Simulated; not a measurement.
# GeSe: convergence and level of theory in optics, part 2 of 2

How far do the settings move the optical read-outs of GeSe?

DFT, PBE, plane-wave PAW, default files, scalar-relativistic, independent-particle optical response without local fields.

So far. Step 4 (Biaxial strain, x -2.0 %, y -2.0 %): The static polarisability goes from 9.23 to 10.0 Å, the least direct gap goes from 1.20 to 1.10 eV, the onset goes from 1.20 to 1.10 eV and the strongest peak goes from 2.27 to 2.59 eV, at about the same cost. Step 5 (Coarser mesh, 6×6×1): The static polarisability stays at 9.23 Å, the least direct gap goes from 1.20 to 1.59 eV, the onset goes from 1.20 to 1.59 eV and the strongest peak stays at 2.27 eV, in 41 % of the base run's time.

**6. One more variant**

In this try the input is made faulty on purpose, to show what that does.

The input, input.yaml:

```yaml
crystal:
  lattice:
    - [4.2774054365, 0.0, 0.0]
    - [0.0, 3.974045809, 0.0]
    - [0.0, 0.0, 17.6]
  atoms:
    - { symbol: Se, position: [-0.0112734127, 0.0, 0.4260244538] }
    - { symbol: Se, position: [0.4887265873, 0.5, 0.5739755462] }
    - { symbol: Ge, position: [0.9022734127, 0.0, 0.5687436234] }
    - { symbol: Ge, position: [0.4022734127, 0.5, 0.4312563766] }
kpoints:
  mp_grid: { grid: [6, 7, 1] }
scf:
  occupations: { method: fixed }
  max_iter: 60
hamiltonian:
  xc: pbe
  pseudopotentials: { kind: paw }
output:
  optics:
    e_range: [0, 15]
    de: 0.05
    sigma: 0.1
    nscf_kmesh: { grid: [12, 12, 1] }
    bands: { spectra_wanted_up_to: 15 }
    scissors: -12.0
```

On the command line:

```bash
> dft run input.yaml --threads 4 --pin off --max-ram 8192MiB --backend cpu --events-out ev --progress --plain --runs-dir out
```

Numbers of over 12 decimals in the logs are rounded to 6 here.

The log of the run:

```text
Engine: dft, aarch64-unknown-linux-gnu
Pseudopotentials: kind: paw
Pseudopotential: Se, paw, valence charge 16, recommended cutoff 420 eV (normal), Se.paw
Pseudopotential: Ge, paw, valence charge 14, recommended cutoff 420 eV (normal), Ge.paw
Functional definition: PBE
  parameter kappa = 0.804
  parameter beta = 0.066725
  exchange = pbe_x(kappa = kappa, mu = beta*pi^2/3)
  correlation = pbe_c(beta = beta)
Crystal: 4 atoms, lattice volume = 299.175 Å³
Basis set: ecut = 420 eV, 5837 PW (Γ)
Bands: 36, of which v1, the nominal top of the filled ones, is band 30 counted from 1 (29 counted from 0)
Symmetry: 4 space group operations
Space group: Pmn21 (ITA 31), of the structure as read, at distance tolerance 6.7e-5 Å
k-points: 16 of 42 (time reversal used)
Non-local potential: Se, projectors of the file, l = 0: 2, l = 1: 2, l = 2: 3, l = 3: 1
Non-local potential: Ge, projectors of the file, l = 0: 2, l = 1: 2, l = 2: 3, l = 3: 1
PAW form: soft (Blöchl's): semilocal exchange-correlation on the pseudo side does not see the compensation charge
PAW one-centre angular grid: Se, 590 points (default); XC on 64 Gauss nodes
PAW one-centre angular grid: Ge, 590 points (default); XC on 64 Gauss nodes
Initial density: superposition of atomic densities (neutral atoms: chi_scale 0, normalization atom), corrected by the library's trained network
Initial wavefunctions: pseudopotential atomic-orbital guess
Functional: x = pbe(κ = 0.804, μ = 0.219515), c = pbe(β = 0.066725)
SCF iter   1: F=—  HF=-19528.939996 eV  |F-HF|=—  |Δ(HF+E_count)|=         —  Δρ=1.31e-3  dr2=2.15e-2  ethr=1.77e-3  ⟨swp⟩=4.9  Hψ=1923  notcnv=0  defer=59
preconditioner: auto → Resta (q_TF=auto, 2.087 Å⁻¹)  ε∞=2.2  [insulator: Δε(μ)=1.352 eV  Ē_g=8.881 eV  n_scr=42 (ndim 8)  ℏωp=9.6 eV  f_vac=0.646  ε∞_Penn≈2.2  vacuum switching on, ρ_ref=5.7e-3 e/Å³]
SCF iter   2: F=—  HF=-19528.934120 eV  |F-HF|=—  |Δ(HF+E_count)|=   5.88e-3  Δρ=6.14e-4  dr2=3.15e-3  ethr=3.58e-5  ⟨swp⟩=2.2  Hψ=874  notcnv=0  defer=64
SCF iter   3: F=—  HF=-19528.933992 eV  |F-HF|=—  |Δ(HF+E_count)|=   1.28e-4  Δρ=2.11e-4  dr2=4.15e-4  ethr=5.24e-6  ⟨swp⟩=2.6  Hψ=839  notcnv=0  defer=64
SCF iter   4: F=—  HF=-19528.934141 eV  |F-HF|=—  |Δ(HF+E_count)|=   1.48e-4  Δρ=8.44e-5  dr2=3.16e-5  ethr=6.92e-7  ⟨swp⟩=2.0  Hψ=1049  notcnv=0  defer=64
SCF iter   5: F=—  HF=-19528.934136 eV  |F-HF|=—  |Δ(HF+E_count)|=   4.37e-6  Δρ=3.26e-5  dr2=3.72e-6  ethr=5.27e-8  ⟨swp⟩=2.0  Hψ=1029  notcnv=0  defer=40
SCF iter   6: F=—  HF=-19528.934156 eV  |F-HF|=—  |Δ(HF+E_count)|=   1.95e-5  Δρ=1.10e-5  dr2=4.16e-7  ethr=6.20e-9  ⟨swp⟩=2.0  Hψ=682  notcnv=0  defer=33
SCF iter   7: F=—  HF=-19528.934156 eV  |F-HF|=—  |Δ(HF+E_count)|=   4.65e-8  Δρ=2.48e-6  dr2=1.44e-8  ethr=6.94e-10  ⟨swp⟩=2.0  Hψ=869  notcnv=0  defer=33
SCF iter   8: F=—  HF=-19528.934156 eV  |F-HF|=—  |Δ(HF+E_count)|=   4.43e-8  Δρ=8.99e-7  dr2=1.25e-9  ethr=2.40e-11  ⟨swp⟩=2.1  Hψ=1031  notcnv=0  defer=33
SCF iter   9: F=—  HF=-19528.934156 eV  |F-HF|=—  |Δ(HF+E_count)|=   1.83e-8  Δρ=2.44e-7  dr2=1.09e-10  ethr=2.08e-12  ⟨swp⟩=2.0  Hψ=869  notcnv=0  defer=33
SCF iter  10: F=-19528.934156 eV  HF=-19528.934156 eV  |F-HF|=6.18e-11  |Δ(HF+E_count)|=  9.46e-10  Δρ=3.02e-8  dr2=2.91e-12  ethr=1.00e-12  ⟨swp⟩=10.2  Hψ=2594  notcnv=0
SCF 1 converged in 10 iterations: F = -19528.934156 eV  dr2 = 2.91e-12
[...]
NSCF: frozen V_eff on 49 k-points
WARN: output.optics: the band pass at 186 bands failed: optics analysis refused: output.optics.scissors = -12 eV cannot be applied: the least direct gap is 1.195105 eV, at k = (0.416667, 0.000000, 0.000000) in fractional coordinates (k-point 35, solve channel 0, both counted from 0), and the shift would move that transition to zero photon energy or below. Give a shift above -1.195105 eV, or none. The run goes on with spectra that are summed over 36 bands without it; where that sum gives spectra that were to be completed, the notice optics_band_completion says what they give
NSCF: frozen V_eff on 49 k-points
WARN: output.optics: not made: optics analysis refused: output.optics.scissors = -12 eV cannot be applied: the least direct gap is 1.195105 eV, at k = (0.416667, 0.000000, 0.000000) in fractional coordinates (k-point 35, solve channel 0, both counted from 0), and the shift would move that transition to zero photon energy or below. Give a shift above -1.195105 eV, or none. The run goes on to what it still can, and will not end as completed
SCF converged after 10 iterations
Free energy (F): -19528.934156 eV
Harris-Foulkes:  -19528.934156 eV  (|F-HF|=6.18e-11)
Internal energy: -19528.934156 eV  (E = F + TS)
E sigma→0 (E₀):  -19528.934156 eV
Fermi energy:    -0.670054 eV
--- Per-component energies (eV) ---
  E_band       = -1583.015468
  E_kinetic    = 453.652539
  E_local      = -39957.585992  (includes V_loc(G=0)·N_el)
  E_nonlocal   = -363.465107
  E_hartree    = 19388.028105
  E_xc         = -357.898610
  E_vxc        = -322.719412  (∫ρ·V_xc dr)
  E_paw        = -7851.977497  (= ΣΔE_a)
  E_vpaw       = -168.953008  (= ΣTr[D̂ρ^β])
  E_aug_tail   = -0.000609  (compensation charges beyond the density's cutoff)
  E_ewald      = 9160.313016
  E_smearing   = -0.000000  (= −TS)
  E_closure    = -0.000000  (closes the sum)
  Σ components = -19528.934156   (vs F -19528.934156, Δ=0.00e0)
--- Band table (eV; the first three rows and the last of 16) ---
  k-point 0: bands = [... 26 lower, -3.7087, -2.3291, -2.3261, -1.2556, 1.1158, 2.2848, 2.9355, 3.5624, ... 2 higher]
  k-point 1: bands = [... 26 lower, -3.5504, -2.4693, -1.8672, -1.3181, 1.1491, 2.4997, 2.7955, 2.9097, ... 2 higher]
  k-point 2: bands = [... 26 lower, -3.1562, -2.3710, -1.5621, -1.2834, 1.2428, 1.3594, 1.8474, 2.5858, ... 2 higher]
  k-point 15: bands = [... 26 lower, -4.0309, -4.0309, -2.3112, -2.3112, 2.6678, 2.6678, 4.5473, 4.5473, ... 2 higher]
Error: optics analysis refused: output.optics.scissors = -12 eV cannot be applied: the least direct gap is 1.195105 eV, at k = (0.416667, 0.000000, 0.000000) in fractional coordinates (k-point 35, solve channel 0, both counted from 0), and the shift would move that transition to zero photon energy or below. Give a shift above -1.195105 eV, or none
```

Wall time 2.2 min (4 threads of Arm Neoverse V2, shared host); peak memory 2.3 GiB.

In the SCF lines HF is the Harris–Foulkes energy and dr2 the Hartree energy of the density residual, in eV; the loop may stop once dr2 is under the threshold and the program's other checks hold. Hψ counts applications of the Hamiltonian.

The run ended with an error after its SCF cycle had converged; no result of it is taken.

The program's message: “Error: optics analysis refused: output.optics.scissors = -12 eV cannot be applied: the least direct gap is 1.195105 eV, at k = (0.416667, 0.000000, 0.000000) in fractional coordinates (k-point 35, sol …”

The fault put into the input: a negative scissors shift larger than the direct gap (output.optics.scissors = -12.0).

The base run's input doesn't have this fault.

**7. Second-order susceptibility**

The static χ(2) follows from first-order wave functions by the 2n+1 theorem, local fields included.

This step: DFT, PBE, plane-wave PAW, default files, scalar-relativistic, static second-order response by perturbation theory.

The input, input.yaml:

```yaml
crystal:
  lattice:
    - [4.2774054365, 0.0, 0.0]
    - [0.0, 3.974045809, 0.0]
    - [0.0, 0.0, 17.6]
  atoms:
    - { symbol: Se, position: [-0.0112734127, 0.0, 0.4260244538] }
    - { symbol: Se, position: [0.4887265873, 0.5, 0.5739755462] }
    - { symbol: Ge, position: [0.9022734127, 0.0, 0.5687436234] }
    - { symbol: Ge, position: [0.4022734127, 0.5, 0.4312563766] }
  periodic: [true, true, false]
kpoints:
  mp_grid: { grid: [6, 7, 1] }
scf:
  occupations: { method: fixed }
hamiltonian:
  xc: pbe
  pseudopotentials: { kind: paw }
dielectric:
  raman: true
```

The log of the run:

```text
Warning: crystal.periodic: the lattice vector that does not repeat stood 0.000° off the slab's normal, 17.600 Å along it as the deck builds it. The run solves the slab on a vector along the normal, 29.008 Å long, with every atom where it was (on the deck's vector they left 15.00 Å outside them, and the widest stretch free of ions among them is 2.42 Å). A fractional position that the run reports is one of the run's ce [...]
Warning: crystal.symmetry: narrowed to the stabiliser of the run's FFT grids — unitary ops 4 → 2. A dielectric: run reduces its k-points by its symmetry operations and, unless it solves one direction alone, fills in the field directions that it does not solve by them, which is exact only for operations that map its FFT grids onto themselves: under any other, a row that it fills in would bear another direction's share of the grids' error, or an atom's Born charges a like atom's. Excluded: 2 operations. The run can therefore solve more perturbations, solve them on more k-points, or both, and cost more. [rest of the remark cut]
crystal.periodic: the lattice vector that does not repeat stood 0.000° off the slab's normal, 17.600 Å along it as the deck builds it. The run solves the slab on a vector along the normal, 29.008 Å long, with every atom where it was (on the deck's vector they left 15.00 Å outside them, and the widest stretch free of ions among them is 2.42 Å). A fractional position that the run reports is one of the run's cell, which [...]
Engine: dft, aarch64-unknown-linux-gnu
Pseudopotentials: kind: paw
Pseudopotential: Se, paw, valence charge 16, recommended cutoff 420 eV (normal), Se.paw
Pseudopotential: Ge, paw, valence charge 14, recommended cutoff 420 eV (normal), Ge.paw
Functional definition: PBE
  parameter kappa = 0.804
  parameter beta = 0.066725
  exchange = pbe_x(kappa = kappa, mu = beta*pi^2/3)
  correlation = pbe_c(beta = beta)
Crystal: 4 atoms, lattice volume = 493.093 Å³
Basis set: ecut = 420 eV, 9639 PW (Γ), exchange–correlation on 60×54×400 points (8 copies of the dense FFT grid, shifted against one another)
Bands: 36, of which v1, the nominal top of the filled ones, is band 30 counted from 1 (29 counted from 0)
Symmetry: 4 space group operations
k-points: 22 of 42 (irreducible under 1 space group operation, time reversal used)
Non-local potential: Se, projectors of the file, l = 0: 2, l = 1: 2, l = 2: 3, l = 3: 1
Non-local potential: Ge, projectors of the file, l = 0: 2, l = 1: 2, l = 2: 3, l = 3: 1
PAW form: soft (Blöchl's): semilocal exchange-correlation on the pseudo side does not see the compensation charge
PAW one-centre angular grid: Se, 590 points (default); XC on 64 Gauss nodes
PAW one-centre angular grid: Ge, 590 points (default); XC on 64 Gauss nodes
Initial density: superposition of atomic densities (neutral atoms: chi_scale 0, normalization atom), corrected by the library's trained network
Initial wavefunctions: pseudopotential atomic-orbital guess
Functional: x = pbe(κ = 0.804, μ = 0.219515), c = pbe(β = 0.066725)
SCF iter   1: F=—  HF=-19528.942333 eV  |F-HF|=—  |Δ(HF+E_count)|=         —  Δρ=1.02e-3  dr2=2.21e-2  ethr=1.77e-3  ⟨swp⟩=6.4  Hψ=2901  notcnv=0  defer=87
preconditioner: auto → Resta (q_TF=auto, 1.921 Å⁻¹)  ε∞=1.7  [insulator: Δε(μ)=1.352 eV  Ē_g=8.909 eV  n_scr=60 (ndim 8)  ℏωp=7.5 eV  f_vac=0.772  ε∞_Penn≈1.7  vacuum switching on, ρ_ref=5.8e-3 e/Å³]
SCF iter   2: F=—  HF=-19528.934035 eV  |F-HF|=—  |Δ(HF+E_count)|=   8.30e-3  Δρ=4.94e-4  dr2=2.32e-3  ethr=3.68e-5  ⟨swp⟩=4.5  Hψ=1845  notcnv=0  defer=88
SCF iter   3: F=—  HF=-19528.934061 eV  |F-HF|=—  |Δ(HF+E_count)|=   2.66e-5  Δρ=1.78e-4  dr2=4.68e-4  ethr=3.86e-6  ⟨swp⟩=2.4  Hψ=984  notcnv=0  defer=88
SCF iter   4: F=—  HF=-19528.934188 eV  |F-HF|=—  |Δ(HF+E_count)|=   1.26e-4  Δρ=5.37e-5  dr2=1.87e-5  ethr=7.79e-7  ⟨swp⟩=3.0  Hψ=1151  notcnv=0  defer=88
SCF iter   5: F=—  HF=-19528.934197 eV  |F-HF|=—  |Δ(HF+E_count)|=   9.68e-6  Δρ=2.80e-5  dr2=4.54e-6  ethr=3.12e-8  ⟨swp⟩=3.6  Hψ=1703  notcnv=0  defer=88
SCF iter   6: F=—  HF=-19528.934187 eV  |F-HF|=—  |Δ(HF+E_count)|=   1.06e-5  Δρ=6.26e-6  dr2=3.00e-7  ethr=7.57e-9  ⟨swp⟩=3.5  Hψ=1667  notcnv=0  defer=88
SCF iter   7: F=—  HF=-19528.934187 eV  |F-HF|=—  |Δ(HF+E_count)|=   1.51e-7  Δρ=1.51e-6  dr2=8.75e-9  ethr=5.00e-10  ⟨swp⟩=2.9  Hψ=1292  notcnv=0  defer=87
SCF iter   8: F=—  HF=-19528.934187 eV  |F-HF|=—  |Δ(HF+E_count)|=   1.26e-9  Δρ=5.78e-7  dr2=1.01e-9  ethr=1.46e-11  ⟨swp⟩=3.5  Hψ=1648  notcnv=0  defer=87
SCF iter   9: F=-19528.934187 eV  HF=-19528.934187 eV  |F-HF|=8.80e-10  |Δ(HF+E_count)|=   1.33e-8  Δρ=1.39e-7  dr2=6.11e-11  ethr=1.00e-12  ⟨swp⟩=15.9  Hψ=4701  notcnv=0
SCF 1 converged in 9 iterations: F = -19528.934187 eV  dr2 = 6.11e-11
[...]
NSCF: frozen V_eff on 2 k-points
DFPT response loops at Γ: preconditioner auto → none (the input reference at scf.mixing.eps_inf says where Resta's filter doesn't serve); β = 0.50; Broyden in place of MSR1
── the response to a field inside a basis, on 14×16×2 k-points: an SCF that follows is theirs, and a resumed run solves both again ──
Bands: 31, of which v1, the nominal top of the filled ones, is band 30 counted from 1 (29 counted from 0)
k-points: 112 of 448 (irreducible under 2 space group operations, time reversal used)
[...]
Eigensolver: Dense (112 Hₖ)
[...]
SCF 1 converged in 7 iterations: F = -19528.904693 eV  dr2 = 1.45e-11
DFPT response loops at Γ: mixed as the last ones told, above
DFPT response loops at Γ: mixed as the last ones told, above
```

Wall time 25 min (4 threads); peak memory 3.6 GiB.

The run was cut off at the time limit after its SCF cycle had converged; no result of it is taken.

**8. Functional PBEsol**

The cell stays as it is, so only the potential changes with the functional.

This step: DFT, PBEsol, plane-wave PAW, default files, scalar-relativistic, independent-particle optical response without local fields.

Changes to input.yaml since step 7:

```diff
@@ -10,3 +10,2 @@
     - { symbol: Ge, position: [0.4022734127, 0.5, 0.4312563766] }
-  periodic: [true, true, false]
 kpoints:
@@ -16,5 +15,10 @@
 hamiltonian:
-  xc: pbe
+  xc: pbesol
   pseudopotentials: { kind: paw }
-dielectric:
-  raman: true
+output:
+  optics:
+    e_range: [0, 15]
+    de: 0.05
+    sigma: 0.1
+    nscf_kmesh: { grid: [12, 12, 1] }
+    bands: { spectra_wanted_up_to: 15 }
```

The log of the run:

```text
[...]
Crystal: 4 atoms, lattice volume = 299.175 Å³
Basis set: ecut = 420 eV, 5837 PW (Γ)
Bands: 36, of which v1, the nominal top of the filled ones, is band 30 counted from 1 (29 counted from 0)
[...]
k-points: 16 of 42 (time reversal used)
[...]
SCF 1 converged in 10 iterations: F = -19356.010583 eV  dr2 = 4.95e-12
[...]
SCF converged after 10 iterations
Free energy (F): -19356.010583 eV
[...]
Fermi energy:    -0.760192 eV
[...]
(head of the table of spectra)
# eps_inf(xx yy zz) = 7.894354 8.410106 3.400282
# eps_inf_bands = all
# eps_inf_summed_bands(xx yy zz) = 7.875379 8.391219 3.381670
# eps_inf_completed(xx yy zz) = 7.894354 8.410106 3.400282
# k_sum = mesh_cells
# eps2_relative_error = 0.0010
# eps_inf_relative_error = 0.0038
# f_sum_n_eff(xx yy zz) = 21.098536 21.119848 21.161657 of n_electrons = 60.000000
# f_sum_n_eff_momentum_only(xx yy zz) = 20.550352 20.582522 20.572209
# n_bands = 94
# n_bands_set_by = photon_energy
# valid_up_to_ev = 20.293787
# evaluated_top_ev = 71.000000
# all_electron_strengths = true
# band_completion = completed
# lanczos_steps = 6
# wanted_up_to_ev = 15.000000
# change_inside_cells = 0.0005 (estimated)
```

Elapsed: 1.7 min, on 4 threads; peak memory 1.9 GiB; 6.8 min of CPU time.

Numbers from this step:

```
static polarisability along x                         : 9.656 Å
onset (0.5 % absorbance, or the direct gap if higher) : 1.164 eV
strongest absorbance peak                             : 2.215 eV
peak absorbance                                       : 27.10 %
least direct gap on the mesh                          : 1.164 eV
bands summed                                          : 94
spectra valid up to                                   : 20.29 eV
program's estimate of the k-sum error in Im epsilon   : 0.1 %
electrons in the f-sum                                : 21.10
```

The absorbance of the free sheet, E ∥ x has structure finer than the step of the table below, so its rows give means over 0.5 eV, whole bins alone (the curve runs from 0 to 15 eV). Peaks (eV: height): base run 2.25: 26.6, 3.65: 17.2, 8.20: 11.4; functional PBEsol 2.20: 27.0, 3.60: 17.2, 8.00: 13.4.

The runs together, line E ∥ x. Absorbance of the free sheet, E ∥ x against photon energy; means over each step:

| photon energy (eV) | base run (%) | functional PBEsol (%) |
| --- | --- | --- |
| 0.5 | 0 | 0 |
| 1.0 | 1.12 | 1.54 |
| 1.5 | 3.98 | 3.98 |
| 2.0 | 11.6 | 13.8 |
| 2.5 | 24.0 | 23.3 |
| 3.0 | 15.6 | 15.4 |
| 3.5 | 14.9 | 15.1 |
| 4.0 | 12.9 | 12.4 |
| 4.5 | 9.52 | 9.22 |
| 5.0 | 8.52 | 8.64 |
| 5.5 | 6.80 | 6.50 |
| 6.0 | 5.59 | 5.78 |
| 6.5 | 5.83 | 5.85 |
| 7.0 | 5.29 | 5.11 |
| 7.5 | 3.80 | 3.75 |
| 8.0 | 9.73 | 10.8 |
| 8.5 | 9.18 | 8.68 |
| 9.0 | 7.87 | 7.50 |
| 9.5 | 5.80 | 5.68 |
| 10.0 | 5.39 | 5.16 |
| 10.5 | 4.43 | 4.36 |
| 11.0 | 4.63 | 4.38 |
| 11.5 | 4.02 | 3.95 |
| 12.0 | 3.37 | 3.28 |
| 12.5 | 2.83 | 2.73 |
| 13.0 | 2.86 | 2.76 |
| 13.5 | 2.19 | 2.16 |
| 14.0 | 2.12 | 2.08 |
| 14.5 | 2.34 | 2.31 |

The static polarisability goes from 9.23 to 9.66 Å, the least direct gap goes from 1.20 to 1.16 eV, the onset goes from 1.20 to 1.16 eV and the strongest peak goes from 2.27 to 2.21 eV, at about the same cost.

**9. Runs side by side**

Missteps, static runs and runs along another axis are left out of this table.

Times are for 4 threads of Arm Neoverse V2, shared host. The runs compared:

| no. | run | onset (0.5 % absorbance, or the direct gap if higher) (eV) | static polarisability along x (Å) | strongest absorbance peak (eV) | time | memory (GiB) |
| --- | --- | --- | --- | --- | --- | --- |
| 1 | spectrum | 1.195 | 9.231 | 2.267 | 1.7 min | 1.9 |
| 2 | biaxial strain, x -2.0 %, y -2.0 % | 1.099 | 10.04 | 2.588 | 98 s | 1.9 |
| 3 | coarser mesh, 6×6×1 | 1.589 | 9.228 | 2.269 | 42 s | 1.5 |
| 4 | functional PBEsol | 1.164 | 9.656 | 2.215 | 1.7 min | 1.9 |

**10. Summary of results**

```
static polarisability along x                         : 9.23 Å
onset (0.5 % absorbance, or the direct gap if higher) : 1.20 eV
strongest absorbance peak                             : 2.27 eV
peak absorbance                                       : 26.8 %
```

The static polarisability, missteps apart, moves most in “biaxial strain, x -2.0 %, y -2.0 %” (+9 %) and “functional PBEsol” (+5 %). It changes by under 1 % in “coarser mesh, 6×6×1”. Lines 0.1 eV wide carry a tail of absorption under the direct gap, past the threshold already at 1.05 eV. Across the runs of step 9 the onset (0.5 % absorbance, or the direct gap if higher) runs from 1.10 eV (biaxial strain, x -2.0 %, y -2.0 %) to 1.59 eV (coarser mesh, 6×6×1), while the wall time spans a factor of 2.5. Excitons and phonon-assisted transitions are missing, and so are local fields; PBE gaps are as a rule too small, which pulls the onset down and the polarisability up. In the base run ε includes the program's bounded estimate of what the bands above those summed add. In the base run the cell is 17.6 Å high, and the in-plane polarisability is (ε − 1) times that height over 4π; a run in another cell uses its own height. Besides steps told in other documents, this task had 2 steps that ran out of time; those not told in a step above aren't shown.

[Logs are printed without paths, hosts, clocks, repeated set-up lines and the standing remarks that a program may print on its own settings, such as how far it seeks lower states.]

[Hosts, paths, dates, database ids (printed as entryN), source tags and the programs' standing remarks are cut or masked in the printed files.]
